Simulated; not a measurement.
**Collinear magnetic orders of Li2MnN2**

Wanted: the moments of Li2MnN2 and the energy of each order that was tried.

Calculated with an electronic-structure code; LDA with U = 4 eV on Mn d; plane-wave spin-polarised DFT, collinear, default PAW files, self-consistent single point.

This is a report of a sequence of runs, with most program output left out.

### 1. The starting structure

The structure is trigonal, space group P-3m1 (No. 164). Conventional cell: a = 3.026 Å, b = 3.026 Å, c = 5.423 Å, α = 90.00°, β = 90.00°, γ = 120.00°. Nearest to Li lie 4 N at 1.94 to 2.42 Å and 3 Li at 2.36 Å. Nearest to Mn lie 6 N at 2.05 Å. Nearest to N lie 4 Li at 1.94 to 2.42 Å and 3 Mn at 2.05 Å. Farther neighbours and most contacts between anions are not listed.

### 2. Start 1: ferro +

The density is converged from the given moments; the state reached depends on that start.

All moments start parallel, the simplest order.

Input file input.yaml:

```yaml
crystal:
  lattice:
    - [3.0263108743, 0.0, 0.0]
    - [-1.5131554371, 2.6208620969, 0.0]
    - [0.0, 0.0, 5.4232150044]
  atoms:
    - { symbol: Li, position: [0.66666667, 0.33333333, 0.353737] }
    - { symbol: Li, position: [0.33333333, 0.66666667, 0.646263] }
    - { symbol: Mn, position: [0.0, 0.0, 0.0], spin: 4.5 }
    - { symbol: "N", position: [0.66666667, 0.33333333, 0.800681] }
    - { symbol: "N", position: [0.33333333, 0.66666667, 0.199319] }
magnetization:
  spin_polarized: true
kpoints:
  mp_grid: { grid: [10, 10, 6] }
hamiltonian:
  xc: lda
  hubbard:
    sites: [{ species: Mn, l: d, u_eff: 4.0 }]
    projectors: ortho-atomic
scf:
  occupations: { method: fermi_dirac, width: 0.05 }
checkpoint:
  write: ground.run
  compress: false
  write_wavefunctions: false
  write_every: 100000
```

The run is started by

```bash
dft run input.yaml --threads 4 --pin off --max-ram 8192MiB --backend cpu --events-out ev --progress --plain --runs-dir out
```

Run time: 3.7 s. Hardware: 4 threads of Arm Neoverse V1, shared host; peak memory 0.43 GiB; 13 s of CPU time.

Site moment by atom:

| atom | site moment (μB) |
| --- | --- |
| Li1 | -0.01 |
| Li2 | -0.01 |
| Mn3 | 2.96 |
| N4 | -0.14 |
| N5 | -0.14 |

The run ends ferromagnetic, with moments up to 2.96 μB.

### 3. Run 2 (antiferro q=(0,1/2,1/2) +−)

Wavevectors q are in fractions of the reciprocal vectors of the first cell as typed.

Opposed moments come next.

To compare like with like, the orbital state of the lowest run so far is carried over.

The cell is doubled to 10 atoms to hold this order.

Input file input.yaml:

```yaml
crystal:
  lattice:
    - [3.0263108743, 0.0, 0.0]
    - [-3.0263108742, 5.2417241938, 0.0]
    - [-1.5131554371, 2.6208620969, 5.4232150044]
  atoms:
    - { symbol: Li, position: [0.66666667, 0.989798165, 0.353737] }
    - { symbol: Li, position: [0.66666667, 0.489798165, 0.353737] }
    - { symbol: Li, position: [0.33333333, 0.010201835, 0.646263] }
    - { symbol: Li, position: [0.33333333, 0.510201835, 0.646263] }
    - { symbol: Mn, position: [0.0, 0.0, 0.0], spin: 4.5 }
    - { symbol: Mn, position: [0.0, 0.5, 0.0], spin: -4.5 }
    - { symbol: "N", position: [0.66666667, 0.766326165, 0.800681] }
    - { symbol: "N", position: [0.66666667, 0.266326165, 0.800681] }
    - { symbol: "N", position: [0.33333333, 0.233673835, 0.199319] }
    - { symbol: "N", position: [0.33333333, 0.733673835, 0.199319] }
magnetization:
  spin_polarized: true
kpoints:
  mp_grid: { grid: [10, 10, 10] }
hamiltonian:
  xc: lda
  hubbard:
    occupation_matrices:
      a2_more:
        matrix:
          - [0.991, 0.0, 0.0, 0.0, 0.0]
          - [0.0, 0.7889, 0.0, 0.0, -0.1497]
          - [0.0, 0.0, 0.7889, -0.1497, 0.0]
          - [0.0, 0.0, -0.1497, 0.8825, 0.0]
          - [0.0, -0.1497, 0.0, 0.0, 0.8825]
      a2_less:
        matrix:
          - [0.1015, 0.0, 0.0, 0.0, 0.0]
          - [0.0, 0.2715, 0.0, 0.0, 0.1107]
          - [0.0, 0.0, 0.2715, 0.1107, 0.0]
          - [0.0, 0.0, 0.1107, 0.1942, 0.0]
          - [0.0, 0.1107, 0.0, 0.0, 0.1942]
    sites:
      - { site: 4, l: d, u_eff: 4.0, starting_ns: [{ spin: up, occupation_matrix: a2_more }, { spin: down, occupation_matrix: a2_less }] }
      - { site: 5, l: d, u_eff: 4.0, starting_ns: [{ spin: up, occupation_matrix: a2_less }, { spin: down, occupation_matrix: a2_more }] }
    projectors: ortho-atomic
scf:
  occupations: { method: fermi_dirac, width: 0.05 }
  lower_state_search: "off"
checkpoint:
  write: ground.run
  compress: false
  write_wavefunctions: false
  write_every: 100000
```

Wall time 54 s (4 threads); peak memory 1.9 GiB; 3.6 min of CPU time.

Site moment by atom:

| atom | site moment (μB) |
| --- | --- |
| Li1 | 0.01 |
| Li2 | -0.01 |
| Li3 | 0.01 |
| Li4 | -0.01 |
| Mn5 | 2.86 |
| Mn6 | -2.86 |
| N7 | 0.05 |
| N8 | -0.05 |
| N9 | 0.05 |
| N10 | -0.05 |

The run ends antiferromagnetic, with moments up to 2.86 μB, 14.8 meV an atom above the first run in free energy.

### 4. Start 3: antiferro q=(0,1/2,0) +−

A self-consistent run from these starting moments shows which magnetic state they lead to.

The shells start from the occupation matrices of the lowest run so far, in the hope that the orders share one orbital state.

This order needs a doubled cell of 10 atoms.

This run holds the same structure in another cell (c 6.210 → 5.423 Å, α 60.8 → 90.0°, β 104.1 → 90.0°).

input.yaml, the sections that differ from step 3:

```yaml
crystal:
  lattice:
    - [3.0263108743, 0.0, 0.0]
    - [-3.0263108742, 5.2417241938, 0.0]
    - [0.0, 0.0, 5.4232150044]
  atoms:
    - { symbol: Li, position: [0.66666667, 0.166666665, 0.353737] }
    - { symbol: Li, position: [0.66666667, 0.666666665, 0.353737] }
    - { symbol: Li, position: [0.33333333, 0.333333335, 0.646263] }
    - { symbol: Li, position: [0.33333333, 0.833333335, 0.646263] }
    - { symbol: Mn, position: [0.0, 0.0, 0.0], spin: 4.5 }
    - { symbol: Mn, position: [0.0, 0.5, 0.0], spin: -4.5 }
    - { symbol: "N", position: [0.66666667, 0.166666665, 0.800681] }
    - { symbol: "N", position: [0.66666667, 0.666666665, 0.800681] }
    - { symbol: "N", position: [0.33333333, 0.333333335, 0.199319] }
    - { symbol: "N", position: [0.33333333, 0.833333335, 0.199319] }
kpoints:
  mp_grid: { grid: [10, 5, 6] }
# magnetization, hamiltonian, scf, checkpoint: as in step 3
```

Run time: 23 s. Hardware: 4 threads; peak memory 0.92 GiB.

Site moment by atom:

| atom | site moment (μB) |
| --- | --- |
| Li1 | 0.01 |
| Li2 | -0.01 |
| Li3 | -0.01 |
| Li4 | 0.01 |
| Mn5 | 2.86 |
| Mn6 | -2.86 |
| N7 | -0.04 |
| N8 | 0.04 |
| N9 | 0.04 |
| N10 | -0.04 |

The run ends antiferromagnetic, with moments up to 2.86 μB, 14.8 meV an atom above the first run in free energy.

### 5. Run 4 (antiferro q=(0,0,1/2) +−)

The shells start from the occupation matrices of the lowest run so far, in the hope that the orders share one orbital state.

This order needs a doubled cell of 10 atoms.

This run holds the same structure in another cell (b 6.053 → 3.026 Å, c 5.423 → 10.846 Å).

input.yaml, the sections that differ from step 4:

```yaml
crystal:
  lattice:
    - [3.0263108743, 0.0, 0.0]
    - [-1.5131554371, 2.6208620969, 0.0]
    - [0.0, 0.0, 10.8464300088]
  atoms:
    - { symbol: Li, position: [0.66666667, 0.33333333, 0.1768685] }
    - { symbol: Li, position: [0.66666667, 0.33333333, 0.6768685] }
    - { symbol: Li, position: [0.33333333, 0.66666667, 0.3231315] }
    - { symbol: Li, position: [0.33333333, 0.66666667, 0.8231315] }
    - { symbol: Mn, position: [0.0, 0.0, 0.0], spin: 4.5 }
    - { symbol: Mn, position: [0.0, 0.0, 0.5], spin: -4.5 }
    - { symbol: "N", position: [0.66666667, 0.33333333, 0.4003405] }
    - { symbol: "N", position: [0.66666667, 0.33333333, 0.9003405] }
    - { symbol: "N", position: [0.33333333, 0.66666667, 0.0996595] }
    - { symbol: "N", position: [0.33333333, 0.66666667, 0.5996595] }
kpoints:
  mp_grid: { grid: [10, 10, 3] }
# magnetization, hamiltonian, scf, checkpoint: as in step 4
```

Elapsed: 6.8 s, on 4 threads; peak memory 0.58 GiB; 26 s of CPU time.

The run ends antiferromagnetic, with moments up to 2.96 μB, 0.0910 meV an atom above the first run in free energy.

### 6. The states side by side

Lowest of the starts tried; no proof of the ground state. Ranking, by row:

| typed order | final state | order kept | energy over the lowest (meV an atom) | energy (meV a magnetic atom) | largest moment (μB) | net moment (μB a cell) | atoms |
| --- | --- | --- | --- | --- | --- | --- | --- |
| ferro + | ferromagnetic | yes | 0 | 0 | 2.962 | 3 | 5 |
| antiferro q=(0,0,1/2) +- | antiferromagnetic | yes | 0.091 | 0.455 | 2.959 | 0 | 10 |
| antiferro q=(0,1/2,1/2) +- | antiferromagnetic | yes | 14.77 | 73.84 | 2.862 | 0 | 10 |
| antiferro q=(0,1/2,0) +- | antiferromagnetic | yes | 14.83 | 74.16 | 2.862 | 0 | 10 |

### 7. Check by the couplings

Couplings from a run on the lowest state (constrained moments), for some of the shells:

| pair | distance (Å) | mean J (meV) | range within the shell (meV) |
| --- | --- | --- | --- |
| Mn–Mn | 3.03 | 8.99 | 0 |
| Mn–Mn | 5.24 | 0.249 | 0 |
| Mn–Mn | 5.42 | -0.0391 | 0 |
| Mn–Mn | 6.05 | -1.17 | 0 |
| Mn–Mn | 6.21 | 9.8e-4 | 0 |
| Mn–Mn | 7.54 | 0.00779 | 0.025 |
| Mn–Mn | 8.01 | -0.0185 | 0 |
| Mn–Mn | 8.13 | -0.00267 | 0 |

With E = −Σ J e·e over ordered pairs, summed pair by pair out to 11.26 Å, the orders cost (meV a magnetic atom):

| typed order | self-consistent | from the couplings |
| --- | --- | --- |
| ferro + | 0.0 | 0.0 |
| antiferro q=(0,0,1/2) +- | 0.5 | 0.4 |
| antiferro q=(0,1/2,1/2) +- | 73.8 | 72.6 |
| antiferro q=(0,1/2,0) +- | 74.2 | 73.1 |

### 8. Outcome

```json
{"lowest state found": "ferromagnetic (typed ferro +)", "largest site moment in that state": "2.96 μB", "net moment a cell in that state": "3 μB", "next state": "antiferromagnetic, 0.455 meV a magnetic atom higher"}
```

Of the runs that finished, the ferromagnetic state from the start «ferro +» lies lowest, with moments up to 2.96 μB, 0.45 meV a magnetic atom below the next, an antiferromagnetic state. The two lowest states lie so close that the mesh, the functional or spin–orbit coupling could swap them. The moments on Mn change by no more than 4 % between the orders, so they keep their size. The couplings rank the orders as the self-consistent runs do; the largest miss is 1.21 meV, on an order at 73.8 meV.

Caveats: The k meshes of the cells are not all equivalent, which blurs small differences. Only the starts of this study were tried, which is no proof of the ground state: further patterns and wavevectors are not in the ranking. The cell is a computed entry of a database, at its computed volume; whether it is the phase that this substance takes at low temperature was not checked, so the results belong to this structure alone.

[Logs and program files are shortened in this print: banners, set-up blocks, solver, clock and traceback lines can be left out without a mark of their own.]

[Logs are printed without paths, hosts, clocks, repeated set-up lines and the standing remarks that a program may print on its own settings, such as how far it seeks lower states.]

[Hosts, paths, dates, database ids (printed as entryN), source tags and the programs' standing remarks are cut or masked in the printed files.]

[Where a cell is said to come from a database of computed structures, the database is the Materials Project.]
